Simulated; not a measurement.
# What Ag3SI (Pm-3m) distorts into

Which phase does Ag3SI (Pm-3m) fall into along its unstable mode, and how much energy does it gain?

Method: DFT PBEsol, scalar-relativistic, plane waves, PAW; PAW set soft_1.

## (1) The starting structure

Symmetry: Pm-3m, No. 221, cubic system. The conventional cell has a = 4.869 Å, b = 4.869 Å, c = 4.869 Å, α = 90.00°, β = 90.00°, γ = 90.00°. Nearest to Ag lie 2 S at 2.43 Å and 4 I at 3.44 Å and 8 Ag at 3.44 Å. S has 6 Ag at 2.43 Å nearest. I has 12 Ag at 3.44 Å nearest. Farther neighbours and most contacts between anions are not listed.

As a file:

```cif
data_structure
_symmetry_space_group_name_H-M 'P 1'
_symmetry_Int_Tables_number 1
_cell_length_a 4.8694
_cell_length_b 4.8694
_cell_length_c 4.8694
_cell_angle_alpha 90.000
_cell_angle_beta 90.000
_cell_angle_gamma 90.000
_cell_volume 115.46
loop_
_atom_site_label
_atom_site_type_symbol
_atom_site_fract_x
_atom_site_fract_y
_atom_site_fract_z
_atom_site_occupancy
Ag1 Ag 0.50000 0.50000 0.00000 1
Ag2 Ag 0.00000 0.50000 0.50000 1
Ag3 Ag 0.50000 0.00000 0.50000 1
S4 S 0.50000 0.50000 0.50000 1
I5 I 0.00000 0.00000 0.00000 1
```

## (2) The dispersion

The cell comes from relaxations at this level that are not shown. Stability and thermal properties need the whole zone. Linear response on a 2×2×2 q mesh gives force constants as far as a supercell of that size would, and the tensors from the zone-centre run are typed in so that the long-range dipole term is interpolated apart.

The input, input.yaml:

```yaml
crystal:
  lattice:
    - [4.8693896485, 0.0, 0.0]
    - [0.0, 4.8693896485, 0.0]
    - [0.0, 0.0, 4.8693896485]
  atoms:
    - { symbol: Ag, position: [0.5, 0.5, 0.0] }
    - { symbol: Ag, position: [0.0, 0.5, 0.5] }
    - { symbol: Ag, position: [0.5, 0.0, 0.5] }
    - { symbol: S, position: [0.5, 0.5, 0.5] }
    - { symbol: I, position: [0.0, 0.0, 0.0] }
kpoints:
  mp_grid: { grid: [8, 8, 8] }
hamiltonian:
  xc: pbesol
  pseudopotentials: { kind: paw, paw: { folder: soft_1 }, xc_functional: pbe }
scf:
  occupations: { method: fixed }
output:
  eigenvalues: true
phonons:
  method: dfpt
  qmesh: [2, 2, 2]
  temperatures: { t_max: 1000, t_step: 50 }
  qpath:
    path:
      - [[0.0, 0.0, 0.0], [0.0, 0.5, 0.0], [0.5, 0.5, 0.0], [0.0, 0.0, 0.0], [0.5, 0.5, 0.5], [0.0, 0.5, 0.0]]
      - [[0.5, 0.5, 0.5], [0.5, 0.5, 0.0]]
    npoints: 10
  non_analytic_term:
    high_frequency_dielectric_tensor: [[8.9292, 0.0, 0.0], [0.0, 8.9292, 0.0], [0.0, 0.0, 8.9292]]
    born_effective_charges:
      - { species: Ag, tensor: [[1.3068, 0.0, 0.0], [0.0, 1.3068, 0.0], [0.0, 0.0, 1.2488]] }
      - { species: Ag, tensor: [[1.2488, 0.0, 0.0], [0.0, 1.3068, 0.0], [0.0, 0.0, 1.3068]] }
      - { species: Ag, tensor: [[1.3068, 0.0, 0.0], [0.0, 1.2488, 0.0], [0.0, 0.0, 1.3068]] }
      - { species: S, tensor: [[-1.521, 0.0, 0.0], [0.0, -1.521, 0.0], [0.0, 0.0, -1.521]] }
      - { species: I, tensor: [[-2.3413, 0.0, 0.0], [0.0, -2.3413, 0.0], [0.0, 0.0, -2.3413]] }
    source: "zone-centre run at this cell"
```

On the command line:

```console
$ dft run input.yaml --threads 4 --pin off --max-ram 10240MiB --backend cpu --events-out ev --progress --plain --runs-dir out
```

Numbers of over 12 decimals in the logs are rounded to 6 here.

The program printed:

```text
Engine: dft, aarch64-unknown-linux-gnu
Pseudopotentials: kind: paw
Pseudopotential: Ag, paw, valence charge 19, recommended cutoff 420 eV (normal), soft_1/Ag.paw
Pseudopotential: S, paw, valence charge 6, recommended cutoff 420 eV (normal), soft_1/S.paw
Pseudopotential: I, paw, valence charge 17, recommended cutoff 420 eV (normal), soft_1/I.paw
Functional definition: PBEsol
  exchange = pbesol_x
  correlation = pbesol_c
Crystal: 5 atoms, lattice volume = 115.458 Å³
Basis set: ecut = 420 eV, 2301 PW (Γ), exchange–correlation on 72×72×72 points (8 copies of the dense FFT grid, shifted against one another)
Bands: 48, of which v1, the nominal top of the filled ones, is band 40 counted from 1 (39 counted from 0)
Symmetry: 48 space group operations
k-points: 35 of 512
Non-local potential: Ag, projectors of the file, l = 0: 3, l = 1: 2, l = 2: 2, l = 3: 1
Non-local potential: S, projectors of the file, l = 0: 2, l = 1: 2, l = 2: 1
Non-local potential: I, projectors of the file, l = 0: 2, l = 1: 2, l = 2: 2, l = 3: 1
PAW form: soft (Blöchl's): semilocal exchange-correlation on the pseudo side does not see the compensation charge
PAW frozen core: Ag, regenerated for the run's functional, and the local potential with it (the file was generated under x = pbe(κ = 0.804, μ = 0.219515), c = pbe(β = 0.066725))
PAW frozen core: S, regenerated for the run's functional, and the local potential with it (the file was generated under x = pbe(κ = 0.804, μ = 0.219515), c = pbe(β = 0.066725))
PAW frozen core: I, regenerated for the run's functional, and the local potential with it (the file was generated under x = pbe(κ = 0.804, μ = 0.219515), c = pbe(β = 0.066725))
PAW one-centre angular grid: Ag, 590 points (default); XC on 64 Gauss nodes
PAW one-centre angular grid: S, 110 points (default); XC on 64 Gauss nodes
PAW one-centre angular grid: I, 590 points (default); XC on 64 Gauss nodes
Initial density: superposition of atomic densities (chi_scale 0.1, normalization cell, long waves kept (reshape's long-wave potential 0.01 eV rms))
Initial wavefunctions: pseudopotential atomic-orbital guess
Functional: x = pbesol(κ = 0.804, μ = 0.123457), c = pbesol(β = 0.046)
SCF iter   1: F=—  HF=-30885.376150 eV  |F-HF|=—  |Δ(HF+E_count)|=         —  Δρ=3.76e-2  dr2=4.37e0  ethr=3.10e-3  ⟨swp⟩=5.0  Hψ=5621  notcnv=0  defer=184
preconditioner: auto → Resta (q_TF=auto, 2.566 Å⁻¹)  ε∞=7.3  [insulator: Δε(μ)=0.107 eV  Ē_g=9.351 eV  n_scr=26 (ndim 8)  ℏωp=23.4 eV  f_vac=0.010  ε∞_Penn≈7.3]
SCF iter   2: F=—  HF=-30884.324578 eV  |F-HF|=—  |Δ(HF+E_count)|=    1.05e0  Δρ=1.55e-2  dr2=7.14e-1  ethr=3.10e-3  ⟨swp⟩=2.6  Hψ=2881  notcnv=0  defer=194
SCF iter   3: F=—  HF=-30884.134904 eV  |F-HF|=—  |Δ(HF+E_count)|=   1.90e-1  Δρ=4.75e-3  dr2=3.17e-2  ethr=8.92e-4  ⟨swp⟩=2.7  Hψ=2802  notcnv=0  defer=203
SCF iter   4: F=—  HF=-30884.136289 eV  |F-HF|=—  |Δ(HF+E_count)|=   1.39e-3  Δρ=1.94e-3  dr2=4.19e-3  ethr=3.96e-5  ⟨swp⟩=2.9  Hψ=2550  notcnv=0  defer=205
SCF iter   5: F=—  HF=-30884.137448 eV  |F-HF|=—  |Δ(HF+E_count)|=   1.16e-3  Δρ=6.80e-4  dr2=6.67e-4  ethr=5.24e-6  ⟨swp⟩=2.1  Hψ=2523  notcnv=0  defer=205
SCF iter   6: F=—  HF=-30884.137297 eV  |F-HF|=—  |Δ(HF+E_count)|=   1.51e-4  Δρ=1.71e-4  dr2=6.55e-5  ethr=8.33e-7  ⟨swp⟩=2.0  Hψ=2579  notcnv=0  defer=205
SCF iter   7: F=—  HF=-30884.137296 eV  |F-HF|=—  |Δ(HF+E_count)|=   7.90e-7  Δρ=4.79e-5  dr2=5.81e-6  ethr=8.19e-8  ⟨swp⟩=2.8  Hψ=3045  notcnv=0  defer=199
SCF iter   8: F=—  HF=-30884.137297 eV  |F-HF|=—  |Δ(HF+E_count)|=   1.56e-6  Δρ=1.39e-5  dr2=2.66e-7  ethr=7.26e-9  ⟨swp⟩=2.0  Hψ=2625  notcnv=0  defer=188
SCF iter   9: F=—  HF=-30884.137298 eV  |F-HF|=—  |Δ(HF+E_count)|=   1.60e-7  Δρ=2.32e-6  dr2=7.78e-9  ethr=3.33e-10  ⟨swp⟩=2.0  Hψ=2241  notcnv=0  defer=188
SCF iter  10: F=—  HF=-30884.137298 eV  |F-HF|=—  |Δ(HF+E_count)|=   2.48e-9  Δρ=8.22e-7  dr2=1.06e-9  ethr=9.73e-12  ⟨swp⟩=2.0  Hψ=2575  notcnv=0  defer=189
SCF iter  11: F=—  HF=-30884.137298 eV  |F-HF|=—  |Δ(HF+E_count)|=  2.18e-11  Δρ=2.74e-7  dr2=8.31e-11  ethr=1.32e-12  ⟨swp⟩=2.0  Hψ=2277  notcnv=0  defer=189
SCF iter  12: F=-30884.137298 eV  HF=-30884.137298 eV  |F-HF|=7.28e-12  |Δ(HF+E_count)|=  3.64e-12  Δρ=4.04e-8  dr2=1.84e-12  ethr=1.00e-12  ⟨swp⟩=16.9  Hψ=11303  notcnv=0
SCF 1 converged in 12 iterations: F = -30884.137298 eV  dr2 = 1.84e-12
  greatest PAW one-centre occupation: 1.001 electrons in one spin orbital (limit 2), on the Ag atom at site 2 (counted from 0), in its partial waves of l = 0
NSCF: frozen V_eff on 35 k-points
NSCF: frozen V_eff on 125 k-points
DFPT response loops at q = (0, 0, 0) (fractional): preconditioner auto → Resta (q_TF=auto, 2.566 Å⁻¹)  ε∞=9.2 (no band partly filled); β = 1.00, the filter's whole step (`scf.mixing.beta` (0.50) is not read by the response loops at its default; to damp them type it under 1.00, their step now; it binds the ground state too); Broyden in place of MSR1
NSCF: frozen V_eff on 250 k-points
DFPT response loops at q = (0, 0, -0.5) (fractional): mixed as the last ones told, above
NSCF: frozen V_eff on 250 k-points
DFPT response loops at q = (0, -0.5, -0.5) (fractional): mixed as the last ones told, above
NSCF: frozen V_eff on 250 k-points
DFPT response loops at q = (-0.5, -0.5, -0.5) (fractional): mixed as the last ones told, above
SCF converged after 12 iterations
Free energy (F): -30884.137298 eV
Harris-Foulkes:  -30884.137298 eV  (|F-HF|=7.28e-12)
Internal energy: -30884.137298 eV  (E = F + TS)
E sigma→0 (E₀):  -30884.137298 eV
Fermi energy:    10.400882 eV
--- Per-component energies (eV) ---
  E_band       = -1333.087352
  E_kinetic    = 1671.030173
  E_local      = -10183.410399  (includes V_loc(G=0)·N_el)
  E_nonlocal   = 259.500591
  E_hartree    = 4777.845752
  E_xc         = -666.207787
  E_vxc        = -791.819190  (∫ρ·V_xc dr)
  E_paw        = -16963.776619  (= ΣΔE_a)
  E_vpaw       = -1844.078664  (= ΣTr[D̂ρ^β])
  E_aug_tail   = -0.001322  (compensation charges beyond the density's cutoff)
  E_ewald      = -9780.559992
  E_core_change = 1.442306  (= ΣΔE_core)
  E_smearing   = -0.000000  (= −TS)
  E_closure    = -0.000000  (closes the sum)
  Σ components = -30884.137298   (vs F -30884.137298, Δ=0.00e0)
--- Band table (eV; the first three rows and the last of 35) ---
  k-point 0: bands = [... 36 lower, 7.5193, 8.6674, 8.6674, 8.6674, 11.1133, 12.3462, 12.3462, 17.9404, ... 4 higher]
  k-point 1: bands = [... 36 lower, 7.5702, 8.6582, 8.7517, 8.7517, 11.5304, 12.4003, 12.6309, 17.0495, ... 4 higher]
  k-point 2: bands = [... 36 lower, 7.8501, 8.6565, 8.9324, 8.9324, 12.4403, 12.5590, 13.4395, 15.8980, ... 4 higher]
  k-point 34: bands = [... 36 lower, 7.4473, 9.3135, 9.3135, 9.3135, 15.2980, 15.2980, 15.2980, 15.7349, ... 4 higher]
--- Phonons (Γ-DFPT): 4 representative perturbations + reference (Σ response iterations 13) ---
  ASR residual: 5.128e-5 → 0.000e0 eV/Å²; symmetrization residual: 6.249e-6 eV/Å²
  ASR residual per site (eV/Å²): 5.13e-5 5.13e-5 5.13e-5 1.31e-5 4.02e-5
  Γ frequencies (cm⁻¹): -73.09 -73.09 -73.09 -50.70 -50.70 -50.70 0.00 0.00 0.00 29.38 29.38 29.38 306.47 306.47 306.47
--- Phonons (arbitrary-q DFPT): 4 irreducible q on the 2×2×2 mesh ---
  q = [0.0000, 0.0000, 0.0000] (star 1, of the zone-centre solve; hermiticity 1.38e-6, symmetrization 7.09e-12): -73.09 -73.09 -73.09 -50.70 -50.70 -50.70 -0.00 -0.00 0.00 29.38 29.38 29.38 306.47 306.47 306.47
  q = [0.0000, 0.0000, -0.5000] (star 3, 9 solved perturbations in 975 linear systems a pass and spin channel, the states on 125 of 512 k-point pairs; hermiticity 1.82e-6, symmetrization 8.03e-12): -63.62 -63.62 -48.28 -40.71 -40.71 -24.91 -24.91 -17.55 41.47 41.47 62.95 152.97 267.92 308.45 308.45
  q = [0.0000, -0.5000, -0.5000] (star 3, 9 solved perturbations in 975 linear systems a pass and spin channel, the states on 125 of 512 k-point pairs; hermiticity 1.66e-6, symmetrization 1.59e-12): -51.39 -48.20 -48.20 -39.69 -39.69 -39.65 9.77 13.60 13.60 33.14 148.09 155.91 252.67 252.67 305.57
  q = [-0.5000, -0.5000, -0.5000] (star 1, 4 solved perturbations in 350 linear systems a pass and spin channel, the states on 125 of 512 k-point pairs; hermiticity 1.91e-6, symmetrization 1.60e-11): -38.51 -38.51 -38.51 -36.86 -36.86 -36.86 50.18 50.18 50.18 148.03 148.03 158.89 258.85 258.85 258.85
  sum rule: each row above includes the acoustic sum rule's correction from the zone centre's row sums; it moved no ω² by more than (0.36 cm⁻¹)²
  mesh force constants: q→R imaginary residual 7.62e-18; ASR residual 5.128e-5 → 0.000e0 eV/Å²; symmetrization residual 1.421e-14 eV/Å²
  interpolated dispersion: 63 rows × 15 modes
  density of states and harmonic sums: on the 14×14×14 q-mesh, interpolated from the force constants of a 2×2×2 supercell (with the dipole–dipole term of supplied tensors)
  largest difference from the sums on the solved wave vectors: F 1.06e-1 eV, S 1.67e-4 and C_V 6.22e-5 eV/K
  zero-point energy: 0.075705 eV/cell   skipped modes (ω ≤ 0): 779, of them read as no rigid motion or as one in doubt: 776 (6.422e0 modes/cell left out, lowest -73.09 cm⁻¹)   left out of the sums: 4.28e-1 of the cell's modes: C_V's classical limit lies that fraction below 3 k_B per atom; for a crystal, a wire or a layer, F and S can be off by more, and a phonons.interpolated_qmesh denser along its periods is the remedy for the sampling
```

It took 6.4 min on 4 threads of Arm Neoverse V2, shared host; peak memory 1.8 GiB; 25 min of CPU time.

This step gave:

```yaml
gap_on_the_k_mesh: 0.7124 eV
volume_per_atom: 23.09 Å³
sum_rule_residual_before_enforcement: 5.13e-5 eV/Å²
lowest_frequency_on_the_path: -73.09 cm⁻¹
point_group: m-3m
highest_frequency_on_the_path_or_at_a_solved_wavevector: 312.4 cm⁻¹
highest_optical_mode_at_the_zone_centre_no_lo_to_term: 306.5 cm⁻¹
lowest_optical_zone_centre_mode: -73.09 cm⁻¹
lowest_mode_on_the_q_mesh_acoustic_modes_at_gamma_apart: -73.09 cm⁻¹
```

Frequencies (cm⁻¹) solved at each irreducible wavevector; negative means imaginary. Frequencies by wavevector, by row:

```tsv
q in reciprocal lattice units	star	mode 1	mode 2	mode 3	mode 4	mode 13	mode 14	mode 15
0 0 0	1	-73.1	-73.1	-73.1	-50.7	306.5	306.5	306.5
0 0 -0.5	3	-63.6	-63.6	-48.3	-40.7	267.9	308.4	308.4
0 -0.5 -0.5	3	-51.4	-48.2	-48.2	-39.7	252.7	252.7	305.6
-0.5 -0.5 -0.5	1	-38.5	-38.5	-38.5	-36.9	258.9	258.9	258.9
```

Interpolated from a 2×2×2 q mesh, with the LO-TO term (at Γ the limit along the path; where Γ stands inside the path, tables give the limit on arrival). The phonon branches at the labelled points (cm⁻¹):

```tsv
point	branch 1	branch 2	branch 3	branch 4	branch 12	branch 13	branch 14	branch 15
Γ	-73	-73	-66	-51	63	306	306	312
halfway	-68	-68	-50	-48	93	295	308	308
X	-64	-64	-48	-41	153	268	308	308
halfway	-59	-51	-47	-41	152	260	287	307
M	-51	-48	-48	-40	156	253	253	306
halfway	-64	-50	-48	-48	94	288	292	307
Γ	-73	-73	-66	-51	63	306	306	312
halfway	-47	-47	-46	-42	98	287	287	291
R	-38	-38	-38	-37	159	259	259	259
halfway	-46	-45	-44	-42	152	258	286	288
X	-64	-64	-48	-41	153	268	308	308
jump to R	-38	-38	-38	-37	159	259	259	259
halfway	-43	-43	-39	-38	156	256	256	287
M	-51	-48	-48	-40	156	253	253	306
```

Symmetry leaves 4 wavevectors to solve. The lowest mode among them, the acoustic zeros apart, lies at Γ and is imaginary, 73.1i cm⁻¹, so the energy falls along it.

## (3) The mode frozen in, largest atomic shift 0 Å

The mode followed lies at Γ with frequency 73.1i cm⁻¹ and is 3-fold degenerate, the softest among the wavevectors solved. At small amplitude the distorted cell has space group no. 38 by a symmetry search on the positions. The undistorted cell that holds it gives the zero of energy on the same k mesh.

input.yaml, the sections that differ from step 2:

```yaml
scf:
  occupations: { method: gaussian, width: 0.02 }
output:
  forces: true
  stress: true
  eigenvalues: true
# crystal, kpoints, hamiltonian: as in step 2
# phonons: removed
```

The program printed:

```text
[...]
Crystal: 5 atoms, lattice volume = 115.458 Å³
Basis set: ecut = 420 eV, 2301 PW (Γ), exchange–correlation on 72×72×72 points (8 copies of the dense FFT grid, shifted against one another)
Bands: 48, of which v1, the nominal top of the filled ones, is band 40 counted from 1 (39 counted from 0)
Symmetry: 48 space group operations
[...]
k-points: 35 of 512
[...]
k-point 0: bands = [... 36 lower, 7.5193, 8.6673, 8.6673, 8.6673, 11.1133, 12.3462, 12.3462, 17.9404, ... 3 higher]
  k-point 1: bands = [... 36 lower, 7.5702, 8.6582, 8.7517, 8.7517, 11.5304, 12.4003, 12.6309, 17.0495, ... 3 higher]
  k-point 2: bands = [... 36 lower, 7.8501, 8.6565, 8.9324, 8.9324, 12.4403, 12.5590, 13.4395, 15.8980, ... 3 higher]
  k-point 34: bands = [... 36 lower, 7.4473, 9.3135, 9.3135, 9.3135, 15.2980, 15.2980, 15.2980, 15.7349, ... 3 higher]
[key lines of the parts left out:]
SCF converged after 9 iterations
Free energy (F): -30884.137298 eV
Fermi energy:    10.757582 eV
P = ⅓ Tr σ = 0.0038 GPa (0.038 kbar)
```

It took 3.4 s on 4 threads; peak memory 0.5 GiB; 12 s of CPU time.

Numbers from this step:

```yaml
pressure: 0.003819 GPa
energy_from_the_undistorted_cell: 0 meV/atom
```

At this level the gap is 0.71 eV on the k-mesh of the self-consistent run, which can miss the band edges.

## (4) The mode frozen in, largest atomic shift 0.45 Å

The atoms are moved along the unstable eigenvector, the largest shift by 0.45 Å, with the cell fixed.

input.yaml, the sections that differ from step 3:

```yaml
crystal:
  lattice:
    - [4.8693896485, 0.0, 0.0]
    - [0.0, 4.8693896485, 0.0]
    - [0.0, 0.0, 4.8693896485]
  atoms:
    - { symbol: Ag, position: [0.5, 0.458346719, 0.0533874953] }
    - { symbol: Ag, position: [0.0, 0.458346719, 0.458346719] }
    - { symbol: Ag, position: [0.5, 0.0533874953, 0.458346719] }
    - { symbol: S, position: [0.5, 0.5653465988, 0.5653465988] }
    - { symbol: I, position: [0.0, 0.0089224903, 0.0089224903] }
# kpoints, hamiltonian, scf, output: as in step 3
```

The program printed:

```text
[...]
Crystal: 5 atoms, lattice volume = 115.458 Å³
Basis set: ecut = 420 eV, 2301 PW (Γ), exchange–correlation on 72×72×72 points (8 copies of the dense FFT grid, shifted against one another)
Bands: 48, of which v1, the nominal top of the filled ones, is band 40 counted from 1 (39 counted from 0)
Symmetry: 4 space group operations
[...]
k-points: 105 of 512 (time reversal used)
[...]
k-point 0: bands = [... 36 lower, 7.9052, 9.1884, 9.2253, 9.2963, 10.7307, 12.2808, 12.4881, 17.2083, ... 2 higher]
  k-point 1: bands = [... 36 lower, 8.0186, 9.0617, 9.2667, 9.3225, 11.1553, 12.4919, 12.6798, 16.6950, ... 2 higher]
  k-point 2: bands = [... 36 lower, 8.2068, 8.9548, 9.2938, 9.3625, 12.0022, 12.7359, 13.4667, 15.7675, ... 2 higher]
  k-point 104: bands = [... 36 lower, 7.5817, 8.5936, 8.8554, 8.9454, 13.9744, 14.1077, 15.5041, 15.5777, ... 2 higher]
[key lines of the parts left out:]
SCF converged after 10 iterations
Free energy (F): -30884.339977 eV
Fermi energy:    10.514338 eV
P = ⅓ Tr σ = -1.6255 GPa (-16.255 kbar)
```

The job ended after 15 s (4 threads; peak memory 0.66 GiB; 59 s of CPU time).

This step gave:

```yaml
pressure: -1.626 GPa
gap_on_the_k_mesh: 0.4334 eV
energy_from_the_undistorted_cell: -40.54 meV/atom
```

The energy, extrapolated to zero smearing, is -40.54 meV/atom against the undistorted cell.

The run ends at a pressure of -1.63 GPa, with forces up to 0.19 eV/Å.

## (5) Energy along the mode, all amplitudes (two of the runs are shown above)

An imaginary frequency means negative curvature, so the energy should fall and then rise again as anharmonic terms take over.

Numbers from this step:

| Quantity | Value |
| --- | --- |
| depth at the lowest point sampled | 40.54 meV/atom |
| largest atomic shift at that point | 0.45 Å |

The energy from the parent by largest atomic shift:

```tsv
largest atomic shift (Å)	energy from the parent (meV/atom)
0.000	0
0.040	-0.607
0.080	-2.40
0.140	-7.07
0.220	-16.1
0.320	-29.0
0.450	-40.5
0.600	-26.1
```

Displacement at unit largest shift by atom:

```tsv
atom	x (Å)	y (Å)	z (Å)	size
Ag1	0.000	-0.451	0.578	0.733
Ag2	0.000	-0.451	-0.451	0.638
Ag3	0.000	0.578	-0.451	0.733
S4	0.000	0.707	0.707	1.000
I5	0.000	0.097	0.097	0.137
```

The lowest of the steps tried is at 0.45 Å, 40.5 meV/atom below the parent; the bottom of the well need not coincide with a step.

(Continued in part 2 of 2.)

[Logs are printed without paths, hosts, clocks, repeated set-up lines and the standing remarks that a program may print on its own settings, such as how far it seeks lower states.]

[Hosts, paths, dates, database ids (printed as entryN), source tags and the programs' standing remarks are cut or masked in the printed files.]
